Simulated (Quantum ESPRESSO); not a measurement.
# Angle-resolved view of the (100) face of fcc Al (6-atom slab), part 6 of 8

Wanted: the bands by layer, the work function or ionisation potential, and valence spectra of the (100) face of fcc Al (6-atom slab).

What experiments report for this system:
- Work function, clean Al(100): 4.41 eV (quoted literature experimental value). Quoted in “Microstructure, Corrosion and Mechanical Properties of TiC Particles/Al-5Mg Composite Fillers for Tungsten Arc Welding of 5083 Aluminum Alloy”, 2019, pmc:6766326.
- Band energy, surface-state band bottom at Gamma-bar, energy below Fermi level: 2.76 eV (angle-resolved UPS (He I); sputtered and annealed clean single-crystal surface; Band bottom from a parabolic fit to the photoemission dispersion; Table II credits the experimental values to ref. 10). Quoted in “Theoretical analysis of the electronic structure of the stable and metastable c(2x2) phases of Na on Al(001): Comparison with angle-resolved ultra-violet photoemission spectra”, 1998, arxiv:cond-mat/9808012.

Quantum ESPRESSO 7.5; DFT, PBEsol, plane waves, ultrasoft GBRV pseudopotentials, scalar-relativistic.

So far, work function, upper face (eV): step 5 (planar potential and vacuum level) 4.33.

## Step 7: Bands by layer

The bands are solved at chosen points on the fixed potential, and their plane-wave coefficients give each state's share by layer.

bands.in reads:

```
&control
  calculation = 'bands'
  prefix = 'pes'
  outdir = './tmp'
  pseudo_dir = './pp'
  verbosity = 'high'
/
&system
  ibrav = 0
  nat = 6
  ntyp = 1
  ecutwfc = 40.0
  ecutrho = 200.0
  occupations = 'smearing'
  nbnd = 17
  smearing = 'fd'
  degauss = 0.00367
/
&electrons
  conv_thr = 6e-09
  mixing_beta = 0.3
  electron_maxstep = 120
  mixing_mode = 'local-TF'
  diago_full_acc = .true.
/
ATOMIC_SPECIES
Al 26.9815 al_pbesol_v1.uspp.F.UPF
CELL_PARAMETERS angstrom
 2.863506460 0.000000000 0.000000000
 -2.863506460 2.863506460 0.000000000
 0.000000000 0.000000000 24.124022550
ATOMIC_POSITIONS crystal
Al 1.000000000 1.000000000 0.708739290
Al 1.000000000 0.500000000 0.624583020
Al 1.000000000 1.000000000 0.541966570
Al 1.000000000 0.500000000 0.458033430
Al 1.000000000 1.000000000 0.375416980
Al 1.000000000 0.500000000 0.291260710
K_POINTS crystal
37
 0.50000000 0.00000000 0.00000000 1
 0.45833333 0.00000000 0.00000000 1
 0.41666667 0.00000000 0.00000000 1
 0.37500000 0.00000000 0.00000000 1
 0.33333333 0.00000000 0.00000000 1
 0.29166667 0.00000000 0.00000000 1
 ! [... 29 more points ...]
 0.05555556 0.05555556 0.00000000 1
 0.02777778 0.02777778 0.00000000 1
```

Launch:

```
$ OMP_NUM_THREADS=1 mpirun -n 8 pw.x -nk 8 -in bands.in > bands.out
```

The program printed:

```text
[banner, memory and clock lines left out]
Program PWSCF v.7.5 starts

          URL

     Atomic positions and unit cell read from directory:
     ./tmp/pes.save/

     Message from routine setup:
     using ibrav=0 with symmetry is DISCOURAGED, use correct ibrav instead

     G-vector sticks info

     bravais-lattice index     =            0
     lattice parameter (alat)  =       5.4112  a.u.
     unit-cell volume          =    1334.8813 (a.u.)^3
     number of atoms/cell      =            6
     number of atomic types    =            1
     number of electrons       =        18.00
     number of Kohn-Sham states=           17
     kinetic-energy cutoff     =      40.0000  Ry
     charge density cutoff     =     200.0000  Ry
     Exchange-correlation= SLA  PW   PSX  PSC
                           (   1   4  10   8   0   0   0)

     celldm(1)=   5.411243  celldm(2)=   0.000000  celldm(3)=   0.000000
     celldm(4)=   0.000000  celldm(5)=   0.000000  celldm(6)=   0.000000

     crystal axes: (cart. coord. in units of alat)
               a(1) = (   1.000000   0.000000   0.000000 )
               a(2) = (  -1.000000   1.000000   0.000000 )
               a(3) = (   0.000000   0.000000   8.424644 )

     reciprocal axes: (cart. coord. in units 2 pi/alat)
               b(1) = (  1.000000  1.000000 -0.000000 )
               b(2) = (  0.000000  1.000000  0.000000 )
               b(3) = (  0.000000 -0.000000  0.118699 )

     PseudoPot. # 1 for Al read from file:
     ./pp/al_pbesol_v1.uspp.F.UPF
     Pseudo is Ultrasoft + core correction, Zval =  3.0
     Generated by new atomic code, or converted to UPF format
     Using radial grid of  893 points,  3 beta functions with:
                l(1) =   0
                l(2) =   1
                l(3) =   2
     Q(r) pseudized with  8 coefficients,  rinner =    0.900   0.900   0.900
                                                       0.900   0.900

     atomic species   valence    mass     pseudopotential
     Al                3.00    26.98150     Al( 1.00)

     16 Sym. Ops., with inversion, found ( 8 have fractional translation)

                                    s                        frac. trans.

      isym =  1     identity

 cryst.   s( 1) = (     1          0          0      )
                  (     0          1          0      )
                  (     0          0          1      )

 cart.    s( 1) = (  1.0000000  0.0000000  0.0000000 )
                  (  0.0000000  1.0000000  0.0000000 )
                  (  0.0000000  0.0000000  1.0000000 )

      isym =  2     180 deg rotation - cart. axis [0,0,1]

 cryst.   s( 2) = (    -1          0          0      )
                  (     0         -1          0      )
                  (     0          0          1      )

 cart.    s( 2) = ( -1.0000000  0.0000000  0.0000000 )
                  (  0.0000000 -1.0000000  0.0000000 )
                  (  0.0000000  0.0000000  1.0000000 )

      isym =  3     180 deg rotation - cart. axis [0,1,0]

 cryst.   s( 3) = (    -1          0          0      )    f =(  0.0000000 )
                  (     2          1          0      )       (  0.5000000 )
                  (     0          0         -1      )       (  0.0000000 )

 cart.    s( 3) = ( -1.0000000  0.0000000  0.0000000 )    f =( -0.5000000 )
                  (  0.0000000  1.0000000  0.0000000 )       (  0.5000000 )
                  (  0.0000000  0.0000000 -1.0000000 )       (  0.0000000 )

      isym =  4     180 deg rotation - cart. axis [1,0,0]

 cryst.   s( 4) = (     1          0          0      )    f =(  0.0000000 )
                  (    -2         -1          0      )       (  0.5000000 )
                  (     0          0         -1      )       (  0.0000000 )

 cart.    s( 4) = (  1.0000000  0.0000000  0.0000000 )    f =( -0.5000000 )
                  (  0.0000000 -1.0000000  0.0000000 )       (  0.5000000 )
                  (  0.0000000  0.0000000 -1.0000000 )       (  0.0000000 )

      isym =  5     180 deg rotation - cart. axis [1,1,0]

 cryst.   s( 5) = (     1          1          0      )    f =(  0.0000000 )
                  (     0         -1          0      )       (  0.5000000 )
                  (     0          0         -1      )       (  0.0000000 )

 cart.    s( 5) = (  0.0000000  1.0000000  0.0000000 )    f =( -0.5000000 )
                  (  1.0000000  0.0000000  0.0000000 )       (  0.5000000 )
                  (  0.0000000  0.0000000 -1.0000000 )       (  0.0000000 )

      isym =  6     180 deg rotation - cart. axis [1,-1,0]

 cryst.   s( 6) = (    -1         -1          0      )    f =(  0.0000000 )
                  (     0          1          0      )       (  0.5000000 )
                  (     0          0         -1      )       (  0.0000000 )

 cart.    s( 6) = (  0.0000000 -1.0000000  0.0000000 )    f =( -0.5000000 )
                  ( -1.0000000  0.0000000  0.0000000 )       (  0.5000000 )
                  (  0.0000000  0.0000000 -1.0000000 )       (  0.0000000 )

      isym =  7      90 deg rotation - cart. axis [0,0,-1]

 cryst.   s( 7) = (    -1         -1          0      )
                  (     2          1          0      )
                  (     0          0          1      )

 cart.    s( 7) = (  0.0000000  1.0000000  0.0000000 )
                  ( -1.0000000  0.0000000  0.0000000 )
                  (  0.0000000  0.0000000  1.0000000 )

      isym =  8      90 deg rotation - cart. axis [0,0,1]

 cryst.   s( 8) = (     1          1          0      )
                  (    -2         -1          0      )
                  (     0          0          1      )

 cart.    s( 8) = (  0.0000000 -1.0000000  0.0000000 )
                  (  1.0000000  0.0000000  0.0000000 )
                  (  0.0000000  0.0000000  1.0000000 )

      isym =  9     inversion

 cryst.   s( 9) = (    -1          0          0      )    f =(  0.0000000 )
[...]
cart.    s( 9) = ( -1.0000000  0.0000000  0.0000000 )    f =( -0.5000000 )
[...]
isym = 10     inv. 180 deg rotation - cart. axis [0,0,1]

 cryst.   s(10) = (     1          0          0      )    f =(  0.0000000 )
[...]
cart.    s(10) = (  1.0000000  0.0000000  0.0000000 )    f =( -0.5000000 )
[...]
isym = 11     inv. 180 deg rotation - cart. axis [0,1,0]

 cryst.   s(11) = (     1          0          0      )
[...]
cart.    s(11) = (  1.0000000  0.0000000  0.0000000 )
[...]
isym = 12     inv. 180 deg rotation - cart. axis [1,0,0]

 cryst.   s(12) = (    -1          0          0      )
[...]
cart.    s(12) = ( -1.0000000  0.0000000  0.0000000 )
[...]
2        Al     tau(   2) = (  1.0000000  0.5000000  0.6245830  )
         3        Al     tau(   3) = (  1.0000000  1.0000000  0.5419666  )
         4        Al     tau(   4) = (  1.0000000  0.5000000  0.4580334  )
         5        Al     tau(   5) = (  1.0000000  1.0000000  0.3754170  )
         6        Al     tau(   6) = (  1.0000000  0.5000000  0.2912607  )

     number of k points=    37  Fermi-Dirac smearing, width (Ry)=  0.0037
                       cart. coord. in units 2pi/alat
        k(    1) = (   0.5000000   0.5000000   0.0000000), wk =   0.0540541
        k(    2) = (   0.4583333   0.4583333   0.0000000), wk =   0.0540541
        k(    3) = (   0.4166667   0.4166667   0.0000000), wk =   0.0540541
        k(    4) = (   0.3750000   0.3750000   0.0000000), wk =   0.0540541
        k(    5) = (   0.3333333   0.3333333   0.0000000), wk =   0.0540541
        k(    6) = (   0.2916667   0.2916667   0.0000000), wk =   0.0540541
        k(    7) = (   0.2500000   0.2500000   0.0000000), wk =   0.0540541
        k(    8) = (   0.2083333   0.2083333   0.0000000), wk =   0.0540541
        k(    9) = (   0.1666667   0.1666667   0.0000000), wk =   0.0540541
        k(   10) = (   0.1250000   0.1250000   0.0000000), wk =   0.0540541
        k(   11) = (   0.0833333   0.0833333   0.0000000), wk =   0.0540541
        k(   12) = (   0.0416667   0.0416667   0.0000000), wk =   0.0540541
        k(   13) = (   0.0000000   0.0000000   0.0000000), wk =   0.0540541
        k(   14) = (   0.0000000   0.0625000   0.0000000), wk =   0.0540541
        k(   15) = (   0.0000000   0.1250000   0.0000000), wk =   0.0540541
        k(   16) = (   0.0000000   0.1875000   0.0000000), wk =   0.0540541
[...]
cryst. coord.
[...]
k(   30) = (   0.2222222   0.2222222   0.0000000), wk =   0.0540541
        k(   31) = (   0.1944444   0.1944444   0.0000000), wk =   0.0540541
        k(   32) = (   0.1666667   0.1666667   0.0000000), wk =   0.0540541
        k(   33) = (   0.1388889   0.1388889   0.0000000), wk =   0.0540541
        k(   34) = (   0.1111111   0.1111111   0.0000000), wk =   0.0540541
        k(   35) = (   0.0833333   0.0833333   0.0000000), wk =   0.0540541
        k(   36) = (   0.0555556   0.0555556   0.0000000), wk =   0.0540541
        k(   37) = (   0.0277778   0.0277778   0.0000000), wk =   0.0540541

     Dense  grid:    63733 G-vectors     FFT dimensions: (  25,  36, 216)

     Smooth grid:    45595 G-vectors     FFT dimensions: (  24,  32, 192)

     Dynamical RAM for                 wfc:       1.48 MB

     Dynamical RAM for     wfc (w. buffer):       1.48 MB

     Dynamical RAM for           str. fact:       0.97 MB

     Dynamical RAM for           local pot:       0.00 MB

     Dynamical RAM for          nlocal pot:       4.70 MB

     Dynamical RAM for                qrad:       0.32 MB

     Dynamical RAM for          rho,v,vnew:       7.37 MB

     Dynamical RAM for           G-vectors:       3.99 MB

     Dynamical RAM for          h,s,v(r/c):       0.05 MB

     Dynamical RAM for          <psi|beta>:       0.01 MB

     Dynamical RAM for                 psi:       2.96 MB

     Dynamical RAM for                hpsi:       2.96 MB

     Dynamical RAM for                spsi:       2.96 MB

     Dynamical RAM for      wfcinit/wfcrot:       2.97 MB

     Dynamical RAM for           addusdens:       8.87 MB

     The potential is recalculated from file :
     ./tmp/pes.save/charge-density

     negative rho (up, down):  1.386E-04 0.000E+00
     Starting wfcs are   24 randomized atomic wfcs

     Band Structure Calculation
     Davidson diagonalization with overlap

     Computing kpt #:     1  of     5 on this pool

     Computing kpt #:     2  of     5 on this pool

     Computing kpt #:     3  of     5 on this pool

     Computing kpt #:     4  of     5 on this pool

     Computing kpt #:     5  of     5 on this pool

     ethr =  3.33E-11,  avg # of iterations = 50.2

     End of band structure calculation

          k = 0.5000 0.5000 0.0000 (  5624 PWs)   bands (ev):

    -0.9440  -0.9440  -0.3230  -0.3230   0.3973   0.3973   0.7444   0.7444
     1.0316   1.0316   2.0725   2.0725   2.2085   2.2085   3.5776   3.5776
     3.8126

          k = 0.4583 0.4583 0.0000 (  5650 PWs)   bands (ev):

    -1.8013  -1.1670  -0.8859  -0.2650  -0.0876   0.4567   0.8024   1.1127
     1.2753   1.3744   1.9121   2.1303   2.3590   3.0011   3.0969   3.7027
     3.8701

          k = 0.4167 0.4167 0.0000 (  5656 PWs)   bands (ev):

    -2.9991  -2.3557  -1.2601  -0.7118  -0.0910   0.0995   0.6613   0.9762
     1.2805   1.9183   2.3035   2.3973   2.8773   3.5420   3.7820   3.9920
     4.0424

          k = 0.3750 0.3750 0.0000 (  5682 PWs)   bands (ev):

    -4.1308  -3.4814  -2.3759  -0.9927  -0.4215   0.1990   0.7670   0.9439
     1.2658   1.6491   2.5922   2.6479   3.0165   3.9329   4.3295   4.4484
     4.6505

          k = 0.3333 0.3333 0.0000 (  5686 PWs)   bands (ev):

    -5.1599  -4.5059  -3.3930  -1.9981  -0.2100  -0.0153   0.6050   1.3117
     1.6712   2.0035   2.0489   2.9961   3.1591   3.3300   4.5791   4.7310
     5.9717

          k = 0.2917 0.2917 0.0000 (  5708 PWs)   bands (ev):

    -6.0767  -5.4189  -4.3001  -2.8964  -1.0947   0.5069   1.0171   1.1267
     1.9651   2.1921   2.4581   2.6183   3.5152   3.6718   5.0671   5.2468
     5.4177

          k = 0.2500 0.2500 0.0000 (  5714 PWs)   bands (ev):

    -6.8768  -6.2159  -5.0922  -3.6814  -1.8701   0.2832   1.1448   1.7496
     1.7641   2.5629   2.8285   3.2218   4.1490   4.2648   4.7748   5.6684
     5.8763

          k = 0.2083 0.2083 0.0000 (  5736 PWs)   bands (ev):

    -7.5574  -6.8940  -5.7662  -4.3497  -2.5310  -0.3633   1.1156   1.8984
     2.5169   3.2129   3.5800   3.9551   4.1631   4.8973   5.0869   6.0181
     6.4945

          k = 0.1667 0.1667 0.0000 (  5738 PWs)   bands (ev):

[...]
6.8607

          k = 0.1250 0.1250 0.0000 (  5745 PWs)   bands (ev):

[...]
6.7345

          k = 0.0833 0.0833 0.0000 (  5735 PWs)   bands (ev):

[...]
7.7186

          k = 0.0417 0.0417 0.0000 (  5763 PWs)   bands (ev):

[...]
7.9240

          k = 0.0000 0.0000 0.0000 (  5779 PWs)   bands (ev):

[...]
7.9319

          k = 0.0000 0.0625 0.0000 (  5761 PWs)   bands (ev):

[...]
7.9885

          k = 0.0000 0.1250 0.0000 (  5755 PWs)   bands (ev):

[...]
8.0997

          k = 0.0000 0.1875 0.0000 (  5745 PWs)   bands (ev):

[...]
8.0360

[...]
k = 0.2222 0.4444 0.0000 (  5655 PWs)   bands (ev):

[...]
6.5247

          k = 0.1944 0.3889 0.0000 (  5678 PWs)   bands (ev):

[...]
6.5316

          k = 0.1667 0.3333 0.0000 (  5704 PWs)   bands (ev):

[...]
6.6705

          k = 0.1389 0.2778 0.0000 (  5729 PWs)   bands (ev):

[...]
6.8849

          k = 0.1111 0.2222 0.0000 (  5751 PWs)   bands (ev):

    -8.0060  -7.3408  -6.2104  -4.7903  -2.9671  -0.7947   0.6951   1.5716
     2.2054   3.2587   3.5942   4.6185   5.5491   5.6264   6.2602   6.3685
     6.9464

          k = 0.0833 0.1667 0.0000 (  5750 PWs)   bands (ev):

    -8.4905  -7.8236  -6.6903  -5.2663  -3.4383  -1.2593   0.2437   2.8332
     3.2229   3.5611   4.6420   5.1225   5.9722   6.0737   6.4881   6.5950
     6.8386

          k = 0.0556 0.1111 0.0000 (  5750 PWs)   bands (ev):

    -8.8374  -8.1693  -7.0340  -5.6073  -3.7760  -1.5937  -0.0802   2.7623
     4.4207   4.7402   5.0707   6.0576   6.1480   6.3846   6.6441   7.2313
     7.3928

          k = 0.0278 0.0556 0.0000 (  5750 PWs)   bands (ev):

    -9.0460  -8.3771  -7.2406  -5.8122  -3.9791  -1.7950  -0.2749   2.5763
     4.5919   5.8939   5.9398   6.1776   6.5238   7.2040   7.5617   7.7488
     7.9414

     XML data file, pseudopotentials, collected wavefunctions

                                        0.00s GPU  (     263 calls)
```

It took 10 s on 8 MPI ranks of Arm Neoverse V2, shared host.

A(k,E), total over k along the path and E. Zero: Fermi level.

Values in eV⁻¹, 12 rows by 16 columns, each cell a mean:
```
2.92 1.72 2.03 0.50 0.21 1.38 0.90 1.27 0.89 2.10 1.20 1.32 0.71 0.21 1.38 0.90
1.98 2.46 1.82 1.02 1.01 1.12 1.30 1.29 2.02 2.04 1.13 0.50 1.18 1.01 1.12 1.30
3.16 2.35 1.25 0.10 0.14 0.78 0.99 1.03 1.34 2.04 0.68 1.55 0.11 0.14 0.78 0.99
3.56 2.37 0.95 0.06 0.05 1.47 0.91 0.73 1.13 1.28 1.41 1.48 0.06 0.05 1.47 0.91
2.78 1.66 0.76 0.65 0.38 1.10 1.18 1.18 1.10 1.64 1.01 1.21 0.67 0.38 1.10 1.18
2.47 1.02 0.65 0.54 0.79 1.14 1.14 1.07 1.95 1.35 1.46 1.20 0.51 0.79 1.14 1.14
1.43 0.65 0.28 0.86 0.66 0.53 1.68 1.36 0.90 1.29 1.50 0.52 0.88 0.66 0.53 1.68
0.65 0.76 0.59 0.30 0.52 0.42 1.11 1.33 1.65 1.19 1.54 0.46 0.29 0.52 0.42 1.11
0.42 0.83 0.52 0.20 0.09 0.61 1.55 1.83 0.46 0.83 1.71 0.61 0.26 0.09 0.61 1.55
0.05 0.90 0.50 0.94 1.02 0.52 1.54 1.96 1.09 1.08 1.39 0.53 0.88 1.02 0.52 1.54
0.02 0.80 0.82 0.13 0.13 0.51 1.43 1.76 1.12 1.03 0.69 0.81 0.14 0.13 0.51 1.43
0.02 0.70 0.56 0.97 0.91 0.70 0.72 0.61 1.15 0.32 0.54 0.56 0.96 0.91 0.70 0.72
```
Columns: k along the path (Å⁻¹) from 0 to 6.20 (not evenly spaced); rows upwards: E (eV) from -7.7 to 2.13.

A(k,E), top over k along the path and E. Zero: Fermi level.

Ten even steps from '_' (0.00 eV⁻¹) to '@' (1.58 eV⁻¹), each cell a mean:
```
%%%%::--==::______..++..++++==__..++==--..::--______::==..++
==--======++______::..______..::++==----..::++______::..____
--==**--------__..==__::::..--====++--__==__::::__::==__::::
****--**==__..--::..--::==**__::==----::::......--::::--::++
@@++++**--____________--....--..::##..::::--..__________--..
--==++--::__________--..::__::++==--..::--::..________::....
@@##==**--__________==--::__....--..::..--++__________==--..
%%====::__::________==--..::..::..====..::--::______..----..
--++--......::____--....--++..::----..--..::::..__..::....==
%%==--__::__::----..--==::..++::====::::----__::----__==--..
--::..____::________--::::__::++--..--..--..::________--::..
--==..::__::..____::__....::..::....::::--__::______::__....
....________--::--..__++==++--....::====::..__--::--..__++++
__..::....____....____::....====::..::==....____..____..::..
__::..__::__________....--::--==..__--::::..__________..::::
__..__::__::________::..++++::____::--**____::________::..++
____--..__....____::__::::::++..::::--::....::..____::__::..
____......__::----..__..++**::--::....::::..__------..__..**
____::::::____..____....::==::__..--....__..____..____..__::
____..____::________::::------====::__..::....________..::--
____..--......____::__....__::..::..____::__..______::__....
______..::__::::--....::..____....______::::__::::--....::..
```
Columns: k along the path (Å⁻¹) from 0 to 6.20 (not evenly spaced); rows upwards: E (eV) from -7.7 to 2.13.

A(k,E), middle over k along the path and E. Zero: Fermi level.

Ten even steps from '0' (0.00 eV⁻¹) to '9' (1.50 eV⁻¹), each cell a mean:
```
441322100130221013310110002302
213233000100000122210140002000
254224201201001122202022012010
452320021221220142211101213212
632530000001002015110200001010
324210000000101233111120000001
555320000022100021112200000220
952300000042010102211200000320
532100000100230113020200001002
324010011012103122112100110121
541001000022101341213110000321
430101000100010101121010001000
110000111002322211232001110023
011000000003012111212000000030
011010000001111400421100000111
030101000010351002150010000104
002001000101216121230010001022
001000122000322210112001220012
001210000000131001200100000002
000001000012461113021110000125
002110000100014232000010001000
000020111011200320003201110111
```
Columns: k along the path (Å⁻¹) from 0 to 6.20 (not evenly spaced); rows upwards: E (eV) from -7.7 to 2.13.

(Part 6 of 8 ends here.)

[Logs are printed without paths, hosts, clocks, repeated set-up lines and the standing remarks that a program may print on its own settings, such as how far it seeks lower states.]

[Hosts, paths, dates, database ids (printed as entryN), source tags and the programs' standing remarks are cut or masked in the printed files.]

[Maps of the electrostatic potential energy from the unnamed code leave out the sawtooth potential of an applied field or a dipole correction, so their vacuum need not be flat; work functions include it.]
